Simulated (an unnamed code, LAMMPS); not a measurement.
# Relaxing amorphous 37HfO2-63TiO2 (mol %) (90 atoms)

Aim: bring amorphous 37HfO2-63TiO2 (mol %) (90 atoms) to a nearby minimum of the energy and see what moves.

Program: the unnamed code. Level of theory: Kohn-Sham DFT, revPBE, PAW (set soft_1), plane waves. Results are calculated unless marked as measured.

## 1. The starting structure

The cell holds 90 atoms: 11 Hf, 19 Ti and 60 O. Cell: a = 10.618 Å, b = 10.618 Å, c = 10.618 Å, α = 90.0°, β = 90.0°, γ = 90.0°. 90 atoms (11 Zr, 19 Ti, 60 O) placed at random at 4.16 g/cm³, melted at 5000 K for 10 ps at fixed volume with the Morse and Coulomb pair potential with partial charges (Pedone, Malavasi, Menziani, Cormack and Segre, J. Phys. Chem. B 110, 11780 (2006)). Quenched from 5000 K to 300 K at 200 K/ps and fixed volume, held 10 ps at zero pressure, then minimised at fixed cell. Then Zr was replaced by Hf and the cell scaled by 1.008 (the potential has no terms for the new elements, so the cell is a start for a DFT relaxation).

Before any run, some limits are plain. The quench rate of 200 K/ps far exceeds what a furnace or splat quench reaches, so expect more defects and frozen-in strain than in a real sample. The network of bonds at the start is that of the classical potential that made the cell. Only the Γ point is sampled, in a cell whose shortest periodic width is 11 Å. The levels lack spin–orbit coupling, which is large for the heavy elements here.

## 2. How the cell was made

A classical potential makes the cell.

This step: classical MD, Morse and Coulomb pair potential with partial charges (Pedone, Malavasi, Menziani, Cormack and Segre, J. Phys. Chem. B 110, 11780 (2006)) (LAMMPS 22 Jul 2025 - Update 4).

Input file in.lmp:

```
# melt-quench of Zr11Ti19O60
units metal
atom_style charge
boundary p p p
region box block 0 10.4712 0 10.4712 0 10.4712
create_box 3 box
mass 1 91.2240   # Zr
mass 2 47.8670   # Ti
mass 3 15.9990   # O
create_atoms 1 random 11 265289 NULL overlap 1.5 maxtry 2000
create_atoms 2 random 19 265296 NULL overlap 1.5 maxtry 2000
create_atoms 3 random 60 265303 NULL overlap 1.5 maxtry 2000
pair_style hybrid/overlay pedone 5.5 coul/long 8.0
pair_coeff * * coul/long
pair_coeff 1 3 pedone 0.206237 2.479675 2.436997 1   # Zr-O
pair_coeff 2 3 pedone 0.024235 2.254703 2.708943 1   # Ti-O
pair_coeff 3 3 pedone 0.042395 1.379316 3.618701 22   # O-O
set type 1 charge 2.4
set type 2 charge 2.4
set type 3 charge -1.2
kspace_style pppm 1.0e-4
neigh_modify delay 0 every 1 check yes
thermo_style custom step time temp pe press density
thermo_modify norm yes
timestep 0.002
thermo 100
min_style cg
minimize 1e-4 1e-4 200 2000
reset_timestep 0
velocity all create 5000 265290 mom yes dist gaussian
fix lim all nve/limit 0.05
fix lan all langevin 5000 5000 0.2 265291 zero yes
thermo 500
run 1000 post no
# [... 10 lines left out ...]
thermo 1666
fix md all npt temp 300 300 0.2 iso 0 0 2
run 5000 post no
unfix md
thermo 100
min_style cg
minimize 0 1e-3 2000 20000
write_dump all custom glass.dump id type xs ys zs modify sort id
```

Command:

```bash
lmp -in in.lmp -log none -nocite
```

Numbers of over 12 decimals in the logs are rounded to 6 here.

Log:

```text
LAMMPS (22 Jul 2025 - Update 4)
Created orthogonal box = (0 0 0) to (10.4712 10.4712 10.4712)
Created 11 atoms
Created 19 atoms
Created 60 atoms
PPPM initialization ...
  G vector (1/distance) = 0.38609715
  grid = 12 12 12
  estimated relative force accuracy = 5.7955325e-05
   Step          Time           Temp          PotEng         Press         Density
         0   0              0             -3.08862        995973.45      4.1550545
        91   0.182          0             -15.267219      21870.79       4.1550545
Minimization stats:
  Stopping criterion = energy tolerance
[... 37 lines left out ...]
     21658   43.316         292.23049     -15.352309      8133.7249      4.0914589
     22750   45.5           334.95618     -15.352344      10758.881      4.0813722
   Step          Time           Temp          PotEng         Press         Density
     22750   45.5           334.95618     -15.352345      10758.067      4.0813722
     22766   45.532         334.95618     -15.392413      529.67864      4.0813722
Minimization stats:
  Stopping criterion = linesearch alpha is zero
  Energy initial, next-to-last, final =
     -15.3523451375026  -15.3924125507179  -15.3924125507179
  Force two-norm initial, final = 13.068583 0.46667044
  Iterations, force evaluations = 16 65
```

## 3. Single point at the start

The forces at the start show how far the geometry lies from a minimum of this functional.

Input file input.yaml:

```yaml
crystal:
  lattice:
    - [10.61811, 0.0, 0.0]
    - [0.0, 10.61811, 0.0]
    - [0.0, 0.0, 10.61811]
  atoms:
    - { symbol: Hf, position: [0.51329, 0.85051, 0.34315] }
    - { symbol: Hf, position: [0.07826, 0.97749, 0.21044] }
    - { symbol: Hf, position: [0.36314, 0.70145, 0.82153] }
    - { symbol: Hf, position: [0.43543, 0.18108, 0.50404] }
    - { symbol: Hf, position: [0.57677, 0.78875, 0.03384] }
    - { symbol: Hf, position: [0.70344, 0.71104, 0.65417] }
    - { symbol: Hf, position: [0.26555, 0.87926, 0.5272] }
    - { symbol: Hf, position: [0.46571, 0.56338, 0.46795] }
    - { symbol: Hf, position: [0.62128, 0.31063, 0.22184] }
    - { symbol: Hf, position: [0.00876, 0.69954, 0.73282] }
    - { symbol: Hf, position: [0.2291, 0.13989, 0.78977] }
    - { symbol: Ti, position: [0.96074, 0.97532, 0.93447] }
    - { symbol: Ti, position: [0.68937, 0.57515, 0.21956] }
    - { symbol: Ti, position: [0.41527, 0.41552, 0.73147] }
    - { symbol: Ti, position: [0.32641, 0.97796, 0.05266] }
    - { symbol: Ti, position: [0.36727, 0.50044, 0.06505] }
    - { symbol: Ti, position: [0.91701, 0.31549, 0.29053] }
    - { symbol: Ti, position: [0.89858, 0.26518, 0.82624] }
    - { symbol: Ti, position: [0.12145, 0.39258, 0.63035] }
    - { symbol: Ti, position: [0.83608, 0.5533, 0.94983] }
    - { symbol: Ti, position: [0.2959, 0.23824, 0.24938] }
    - { symbol: Ti, position: [0.92564, 0.74707, 0.38818] }
    - { symbol: Ti, position: [0.06328, 0.10444, 0.48963] }
    - { symbol: Ti, position: [0.7333, 0.03371, 0.52007] }
    - { symbol: Ti, position: [0.11606, 0.70767, 0.04674] }
    - { symbol: Ti, position: [0.71905, 0.36161, 0.5615] }
    - { symbol: Ti, position: [0.78939, 0.01266, 0.20745] }
    - { symbol: Ti, position: [0.51719, 0.93822, 0.74418] }
    - { symbol: Ti, position: [0.17143, 0.53824, 0.32594] }
    - { symbol: Ti, position: [0.53922, 0.18205, 0.9158] }
    - { symbol: O, position: [0.87812, 0.7343, 0.55606] }
    - { symbol: O, position: [0.87392, 0.10566, 0.86557] }
    - { symbol: O, position: [0.59876, 0.19952, 0.06618] }
    - { symbol: O, position: [0.5802, 0.76095, 0.81152] }
    - { symbol: O, position: [0.65793, 0.92335, 0.63026] }
    - { symbol: O, position: [0.46153, 0.92444, 0.15969] }
    - { symbol: O, position: [0.8008, 0.29597, 0.69161] }
    - { symbol: O, position: [0.71739, 0.63311, 0.0443] }
    - { symbol: O, position: [0.46653, 0.22543, 0.30697] }
    - { symbol: O, position: [0.60616, 0.47118, 0.35132] }
    - { symbol: O, position: [0.80984, 0.65511, 0.30944] }
    - { symbol: O, position: [0.34762, 0.48819, 0.87928] }
    - { symbol: O, position: [0.05002, 0.25697, 0.56502] }
    - { symbol: O, position: [0.17225, 0.71268, 0.87474] }
    - { symbol: O, position: [0.03829, 0.50691, 0.71798] }
    - { symbol: O, position: [0.01597, 0.16088, 0.31909] }
    - { symbol: O, position: [0.13938, 0.01821, 0.91977] }
    - { symbol: O, position: [0.25905, 0.20989, 0.41612] }
    - { symbol: O, position: [0.17595, 0.04148, 0.62357] }
    - { symbol: O, position: [0.2168, 0.85497, 0.1211] }
    - { symbol: O, position: [0.06943, 0.25678, 0.81926] }
    - { symbol: O, position: [0.41001, 0.57979, 0.66608] }
    - { symbol: O, position: [0.41793, 0.09633, 0.68706] }
    - { symbol: O, position: [0.38671, 0.84433, 0.68035] }
    - { symbol: O, position: [0.40171, 0.88377, 0.92135] }
    - { symbol: O, position: [0.52587, 0.31641, 0.81526] }
    - { symbol: O, position: [0.24363, 0.09082, 0.17197] }
    - { symbol: O, position: [0.93186, 0.05921, 0.10297] }
    - { symbol: O, position: [0.89857, 0.04623, 0.52545] }
    - { symbol: O, position: [0.82428, 0.63739, 0.79772] }
    - { symbol: O, position: [0.57318, 0.70773, 0.22458] }
    - { symbol: O, position: [0.7134, 0.91325, 0.0956] }
    - { symbol: O, position: [0.83175, 0.35785, 0.43544] }
    - { symbol: O, position: [0.13943, 0.95944, 0.39763] }
    - { symbol: O, position: [0.63918, 0.18129, 0.52475] }
    - { symbol: O, position: [0.94242, 0.86514, 0.80712] }
    - { symbol: O, position: [0.53332, 0.45427, 0.1156] }
    - { symbol: O, position: [0.83849, 0.38833, 0.92442] }
    - { symbol: O, position: [0.67801, 0.96497, 0.36565] }
    - { symbol: O, position: [0.58789, 0.72433, 0.48997] }
    - { symbol: O, position: [0.05894, 0.41185, 0.27573] }
    - { symbol: O, position: [0.16748, 0.48941, 0.49904] }
    - { symbol: O, position: [0.35958, 0.74145, 0.41451] }
    - { symbol: O, position: [0.91145, 0.89984, 0.29865] }
    - { symbol: O, position: [0.07115, 0.68054, 0.3318] }
    - { symbol: O, position: [0.27272, 0.31885, 0.69662] }
    - { symbol: O, position: [0.34012, 0.49419, 0.33062] }
    - { symbol: O, position: [0.76837, 0.17906, 0.26255] }
    - { symbol: O, position: [0.4317, 0.66003, 0.00534] }
    - { symbol: O, position: [0.14249, 0.75916, 0.60948] }
    - { symbol: O, position: [0.78896, 0.41877, 0.1928] }
    - { symbol: O, position: [0.00055, 0.8429, 0.05684] }
    - { symbol: O, position: [0.46972, 0.37056, 0.55903] }
    - { symbol: O, position: [0.98566, 0.59991, 0.0071] }
    - { symbol: O, position: [0.5955, 0.03802, 0.85306] }
    - { symbol: O, position: [0.42018, 0.98825, 0.45176] }
    - { symbol: O, position: [0.21914, 0.58996, 0.12717] }
    - { symbol: O, position: [0.36877, 0.12959, 0.93957] }
    - { symbol: O, position: [0.30636, 0.34425, 0.12023] }
    - { symbol: O, position: [0.67038, 0.5179, 0.61052] }
kpoints:
  mp_grid: { grid: [1, 1, 1] }
hamiltonian:
  xc: revpbe
  pseudopotentials: { kind: paw, paw: { folder: soft_1 } }
scf:
  occupations: { method: fixed }
output:
  forces: true
```

Command:

```bash
dft run input.yaml --threads 4 --pin off --max-ram 8192MiB --backend cpu --events-out ev --progress --plain --runs-dir out
```

Log:

```text
Engine: dft, aarch64-unknown-linux-gnu
Pseudopotentials: kind: paw
Pseudopotential: Hf, paw, valence charge 26, recommended cutoff 420 eV (normal), soft_1/Hf.paw
Pseudopotential: Ti, paw, valence charge 12, recommended cutoff 420 eV (normal), soft_1/Ti.paw
Pseudopotential: O, paw, valence charge 6, recommended cutoff 420 eV (normal), soft_1/O.paw
[... 5 lines on functional and potentials left out ...]
Crystal: 90 atoms, lattice volume = 1197.131 Å³
Basis set: ecut = 420 eV, 23439 PW (Γ), exchange–correlation on 144×144×144 points (8 copies of the dense FFT grid, shifted against one another)
Bands: 527, of which v1, the nominal top of the filled ones, is band 437 counted from 1 (436 counted from 0)
Symmetry: 1 space group operations
Space group: P1 (ITA 1), of the structure as read, at distance tolerance 1.1e-4 Å
k-points: 1
[... 10 lines on functional and potentials left out ...]
Initial density: superposition of atomic densities (chi_scale 0.1, normalization cell, long waves 22 % of neutral atoms (reshape's long-wave potential 1.22 eV rms, cloud 2.41 Å wide))
Initial wavefunctions: pseudopotential atomic-orbital guess
Functional: x = revpbe(κ = 1.245, μ = 0.219515), c = pbe(β = 0.066725)
SCF iter   1: F=—  HF=-254880.008437 eV  |F-HF|=—  |Δ(HF+E_count)|=         —  Δρ=8.58e-2  dr2=1.62e2  ethr=3.10e-3  ⟨swp⟩=4.0  Hψ=1489  notcnv=0  defer=87
preconditioner: auto → Resta (q_TF=auto, 2.589 Å⁻¹)  ε∞=5.4  [insulator: Δε(μ)=0.402 eV  Ē_g=12.938 eV  n_scr=364 (ndim 8)  ℏωp=27.0 eV  f_vac=0.052  ε∞_Penn≈5.4]
SCF iter   2: F=—  HF=-254849.251310 eV  |F-HF|=—  |Δ(HF+E_count)|=    3.08e1  Δρ=3.95e-2  dr2=2.75e1  ethr=3.10e-3  ⟨swp⟩=3.0  Hψ=1030  notcnv=0  defer=86
SCF iter   3: F=—  HF=-254843.238358 eV  |F-HF|=—  |Δ(HF+E_count)|=    6.01e0  Δρ=2.55e-2  dr2=8.99e0  ethr=3.10e-3  ⟨swp⟩=2.0  Hψ=858  notcnv=0  defer=88
SCF iter   4: F=—  HF=-254841.339350 eV  |F-HF|=—  |Δ(HF+E_count)|=    1.90e0  Δρ=9.38e-3  dr2=1.46e0  ethr=1.03e-3  ⟨swp⟩=3.0  Hψ=1475  notcnv=0  defer=86
SCF iter   5: F=—  HF=-254841.880401 eV  |F-HF|=—  |Δ(HF+E_count)|=   5.41e-1  Δρ=6.90e-3  dr2=6.55e-1  ethr=1.67e-4  ⟨swp⟩=3.0  Hψ=890  notcnv=0  defer=88
SCF iter   6: F=—  HF=-254841.946971 eV  |F-HF|=—  |Δ(HF+E_count)|=   6.66e-2  Δρ=4.15e-3  dr2=2.30e-1  ethr=7.50e-5  ⟨swp⟩=4.0  Hψ=877  notcnv=0  defer=88
SCF iter   7: F=—  HF=-254841.947082 eV  |F-HF|=—  |Δ(HF+E_count)|=   1.12e-4  Δρ=1.14e-3  dr2=2.24e-2  ethr=2.63e-5  ⟨swp⟩=3.0  Hψ=1000  notcnv=0  defer=85
SCF iter   8: F=—  HF=-254841.983292 eV  |F-HF|=—  |Δ(HF+E_count)|=   3.62e-2  Δρ=1.04e-3  dr2=1.49e-2  ethr=2.56e-6  ⟨swp⟩=3.0  Hψ=888  notcnv=0  defer=88
SCF iter   9: F=—  HF=-254841.991052 eV  |F-HF|=—  |Δ(HF+E_count)|=   7.76e-3  Δρ=5.55e-4  dr2=4.63e-3  ethr=1.71e-6  ⟨swp⟩=3.0  Hψ=884  notcnv=0  defer=88
SCF iter  10: F=—  HF=-254841.992034 eV  |F-HF|=—  |Δ(HF+E_count)|=   9.82e-4  Δρ=2.04e-4  dr2=6.79e-4  ethr=5.30e-7  ⟨swp⟩=2.0  Hψ=855  notcnv=0  defer=88
SCF iter  11: F=—  HF=-254841.992502 eV  |F-HF|=—  |Δ(HF+E_count)|=   4.69e-4  Δρ=1.24e-4  dr2=2.72e-4  ethr=7.77e-8  ⟨swp⟩=2.0  Hψ=883  notcnv=0  defer=85
SCF iter  12: F=—  HF=-254841.992848 eV  |F-HF|=—  |Δ(HF+E_count)|=   3.46e-4  Δρ=9.60e-5  dr2=1.34e-4  ethr=3.11e-8  ⟨swp⟩=2.0  Hψ=872  notcnv=0  defer=81
SCF iter  13: F=—  HF=-254841.992992 eV  |F-HF|=—  |Δ(HF+E_count)|=   1.44e-4  Δρ=4.35e-5  dr2=2.88e-5  ethr=1.53e-8  ⟨swp⟩=2.0  Hψ=877  notcnv=0  defer=81
SCF iter  14: F=—  HF=-254841.994977 eV  |F-HF|=—  |Δ(HF+E_count)|=   1.98e-3  Δρ=2.66e-5  dr2=1.01e-5  ethr=3.30e-9  ⟨swp⟩=2.0  Hψ=957  notcnv=0  defer=81
SCF iter  15: F=—  HF=-254841.994979 eV  |F-HF|=—  |Δ(HF+E_count)|=   1.58e-6  Δρ=1.49e-5  dr2=3.29e-6  ethr=1.16e-9  ⟨swp⟩=2.0  Hψ=882  notcnv=0  defer=81
SCF iter  16: F=—  HF=-254841.994981 eV  |F-HF|=—  |Δ(HF+E_count)|=   2.41e-6  Δρ=7.93e-6  dr2=9.16e-7  ethr=3.77e-10  ⟨swp⟩=2.0  Hψ=852  notcnv=0  defer=81
SCF iter  17: F=—  HF=-254841.994981 eV  |F-HF|=—  |Δ(HF+E_count)|=   5.26e-8  Δρ=2.73e-6  dr2=1.33e-7  ethr=1.05e-10  ⟨swp⟩=2.0  Hψ=762  notcnv=0  defer=81
SCF iter  18: F=—  HF=-254841.994981 eV  |F-HF|=—  |Δ(HF+E_count)|=   2.42e-7  Δρ=2.86e-6  dr2=1.10e-7  ethr=1.14e-11  ⟨swp⟩=4.0  Hψ=1574  notcnv=0
SCF iter  19: F=-254841.994981 eV  HF=-254841.994981 eV  |F-HF|=7.01e-9  |Δ(HF+E_count)|=   7.45e-8  Δρ=1.29e-6  dr2=2.35e-8  ethr=1.14e-11  ⟨swp⟩=4.0  Hψ=1485  notcnv=0
SCF 1 converged in 19 iterations: F = -254841.994981 eV  dr2 = 2.35e-8
  greatest PAW one-centre occupation: 0.999 electrons in one spin orbital (limit 2), on the Hf atom at site 6 (counted from 0), in its partial waves of l = 0
SCF converged after 19 iterations
Free energy (F): -254841.994981 eV
Harris-Foulkes:  -254841.994981 eV  (|F-HF|=7.01e-9)
Internal energy: -254841.994981 eV  (E = F + TS)
E sigma→0 (E₀):  -254841.994981 eV
Fermi energy:    7.558157 eV
--- Per-component energies (eV) ---
  E_band       = -7148.563484
  E_kinetic    = 19828.467179
  E_local      = -144036.394259  (includes V_loc(G=0)·N_el)
  E_nonlocal   = 4865.498713
  E_hartree    = 64850.572900
  E_xc         = -9445.968749
  E_vxc        = -11035.605412  (∫ρ·V_xc dr)
  E_paw        = -114422.864202  (= ΣΔE_a)
  E_vpaw       = -6471.729801  (= ΣTr[D̂ρ^β])
  E_aug_tail   = 0.044762  (compensation charges beyond the density's cutoff)
  E_ewald      = -76478.251605
  E_core_change = -3.099720  (= ΣΔE_core)
  E_smearing   = -0.000000  (= −TS)
  E_closure    = -0.000000  (closes the sum)
  Σ components = -254841.994981   (vs F -254841.994981, Δ=0.00e0)
--- Forces (eV/Å), atoms counted from 1 ---
  atom   1  Hf    -0.57876073     0.45990719     0.89815770
  atom   2  Hf    -0.26065425    -0.21132489    -0.35259390
  atom   3  Hf    -0.22943119    -0.55770239     0.67087180
  atom   4  Hf    -1.06565009    -0.26858665     0.30761608
  atom   5  Hf    -0.87166141     0.14988761     0.17160022
  atom   6  Hf    -0.60653052    -0.90305126    -0.82630775
  atom   7  Hf    -1.00844840    -0.77791328     0.20877893
  atom   8  Hf     0.09865091    -0.50461094    -0.31672376
  atom   9  Hf    -0.48819134    -0.41022788    -0.91294326
  atom  10  Hf     1.93466530     0.80918781    -0.77878899
  atom  11  Hf    -0.74006917    -0.74634984     0.22135722
  atom  12  Ti     2.33760483    -0.78795965    -0.49601392
  atom  13  Ti     0.04151783    -0.70293919     0.42254059
  atom  14  Ti    -0.19963025    -0.75158503     0.42199511
[...]
atom  89  O     -0.49298545     0.38668051    -0.62735595
  atom  90  O      0.14980574     1.50797147     0.30035685
  max |Σ_I F_I| component: 2.32e-5 eV/Å
```

It took 39 s on 4 threads of Arm Neoverse V1, shared host; peak memory 1.8 GiB.

Reading the cycles: dr2 is the Hartree energy of the density residual (eV), the measure of convergence; HF is the Harris–Foulkes estimate of the energy, which meets the free energy F at convergence.

The run gave:

- free energy: -254841.9950 eV
- free energy per atom: -2831.5777 eV/atom
- SCF cycles: 19
- r.m.s. force component: 0.6321 eV/Å
- longest force: 2.516 eV/Å
- Fermi energy: 7.558 eV

The r.m.s. force component of 0.63 eV/Å sets the starting point.

Neighbours are counted within 2.64 Å (O-Ti), 2.82 Å (O-Hf).

Length of the force by element and coordination:

```
element  coordination  atoms  mean length of the force (eV/Å)  spread  least   most
     Hf           all     11                             1.12   0.437  0.487   2.24
     Hf             6      7                             1.34   0.378   1.07   2.24
     Hf             7      4                            0.723   0.183  0.487  0.902
      O           all     60                            0.887   0.454  0.189   1.88
      O             2     20                            0.979   0.490  0.189   1.88
      O             3     38                            0.844   0.429  0.209   1.81
      O             4      2                            0.794   0.393  0.401   1.19
     Ti           all     19                             1.21   0.484  0.518   2.52
     Ti             4      7                             1.31   0.434  0.732   1.95
     Ti             5      8                             1.30   0.539  0.662   2.52
     Ti             6      4                            0.875   0.232  0.518   1.09
```

(Part 1 of 3 ends here.)

[Logs are printed without paths, hosts, clocks, repeated set-up lines and the standing remarks that a program may print on its own settings, such as how far it seeks lower states.]

[Hosts, paths, dates, database ids (printed as entryN), source tags and the programs' standing remarks are cut or masked in the printed files.]
